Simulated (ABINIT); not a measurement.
Two runs on MoS2 (P6_3/mmc).

The database entry behind the starting cell differs from later determinations by our own check (about 0.3 % long), so it need not match the best structure at ambient conditions.

The structure is hexagonal, space group P6_3/mmc (No. 194). The conventional cell has a = 3.169 Å, b = 3.169 Å, c = 12.324 Å, α = 90.00°, β = 90.00°, γ = 120.00°. Mo has 6 S at 2.41 Å nearest. Nearest to S lie 3 Mo at 2.41 Å. Farther neighbours and most contacts between anions are not listed.

```xyz
6
Lattice="3.1690 0.0000 0.0000 -1.5845 2.7444 0.0000 0.0000 0.0000 12.3240" Properties=species:S:1:pos:R:3 pbc="T T T"
Mo    0.0000    1.8296    3.0810
Mo    1.5845    0.9148    9.2430
S     0.0000    1.8296    7.6779
S     1.5845    0.9148    1.5159
S     0.0000    1.8296   10.8081
S     1.5845    0.9148    4.6461
```

The cell and positions come from the Crystallography Open Database and are kept as given unless a step says otherwise.

The first (ABINIT, G0W0 on PBEsol, norm-conserving files, 3×3×1 mesh, 349 bands, screening to 179.6 eV, Godby-Needs plasmon pole) moved the gap on the mesh from 1.04 eV to 1.70 eV.

Q: What gap does the second give (ABINIT, evGW on PBEsol, norm-conserving files, 3×3×1 mesh, 349 bands, screening to 179.6 eV, Godby-Needs plasmon pole, carried to self-consistency)?

1.85 eV, that is +0.15 eV from the first. Updating W too weakens the screening and widens the gap further.

A denser mesh or path gives a starting gap of 0.85 eV: the GW mesh misses a band edge, so its gaps are not the fundamental one.

The 3×3×1 mesh is coarse for this cell, which bears on the long-range parts of exchange and screening.

Wall times in the study that this comes from, which may hold more runs than are used here (ABINIT, PBEsol, MoS2, 6 atoms, cutoff 36 Ha), on shared hosts:

| run | k-mesh | bands | screening cutoff | frequencies | hardware | runs | wall time |
| --- | --- | --- | --- | --- | --- | --- | --- |
| SCF | 6×6×2 | – | – | – | 4 MPI ranks of Arm Neoverse V2 | 1 | 41 s |
| states at fixed density | 3×3×1 | 383 | – | – | 3 MPI ranks of Arm Neoverse V2 | 1 | 2.5 min |
| screening | 3×3×1 | 349 | 6.6 Ha | plasmon pole | 4 MPI ranks of Arm Neoverse V2 | 1 | 66 s |
| G0W0 self-energy | 3×3×1 | 349 | 6.6 Ha | plasmon pole | 4 MPI ranks of Arm Neoverse V2 | 1 | 36 s |
| screening, one cycle | 3×3×1 | 349 | 6.6 Ha | plasmon pole | 4 MPI ranks of Arm Neoverse V2 | 4 | 26 to 44 s each |
| evGW self-energy, one cycle | 3×3×1 | 349 | 6.6 Ha | plasmon pole | 4 MPI ranks of Arm Neoverse V2 | 2 | 5 min each |

Each time is that of one step. Some steps read the files of earlier runs, which need not all be listed here.

[Paths, hosts, dates, memory and timing lines, banners, echoed tables and standing remarks are left out of the program output.]

[Logs are printed without paths, hosts, clocks, repeated set-up lines and the standing remarks that a program may print on its own settings, such as how far it seeks lower states.]

[Runs of the session that timed out or met a known fault of the program may be left out.]

[Hosts, paths, dates, database ids (printed as entryN), source tags and the programs' standing remarks are cut or masked in the printed files.]

[G0W0 gaps are taken among the corrected bands and points alone; a level outside them can change the order at an edge.]

[Where the unnamed code stands beside ABINIT at settings called matched, ABINIT's density can come from a denser mesh and the files from another edition; pairs whose starting gaps differed by over 0.03 eV were left out, so agreement reads better than it is.]
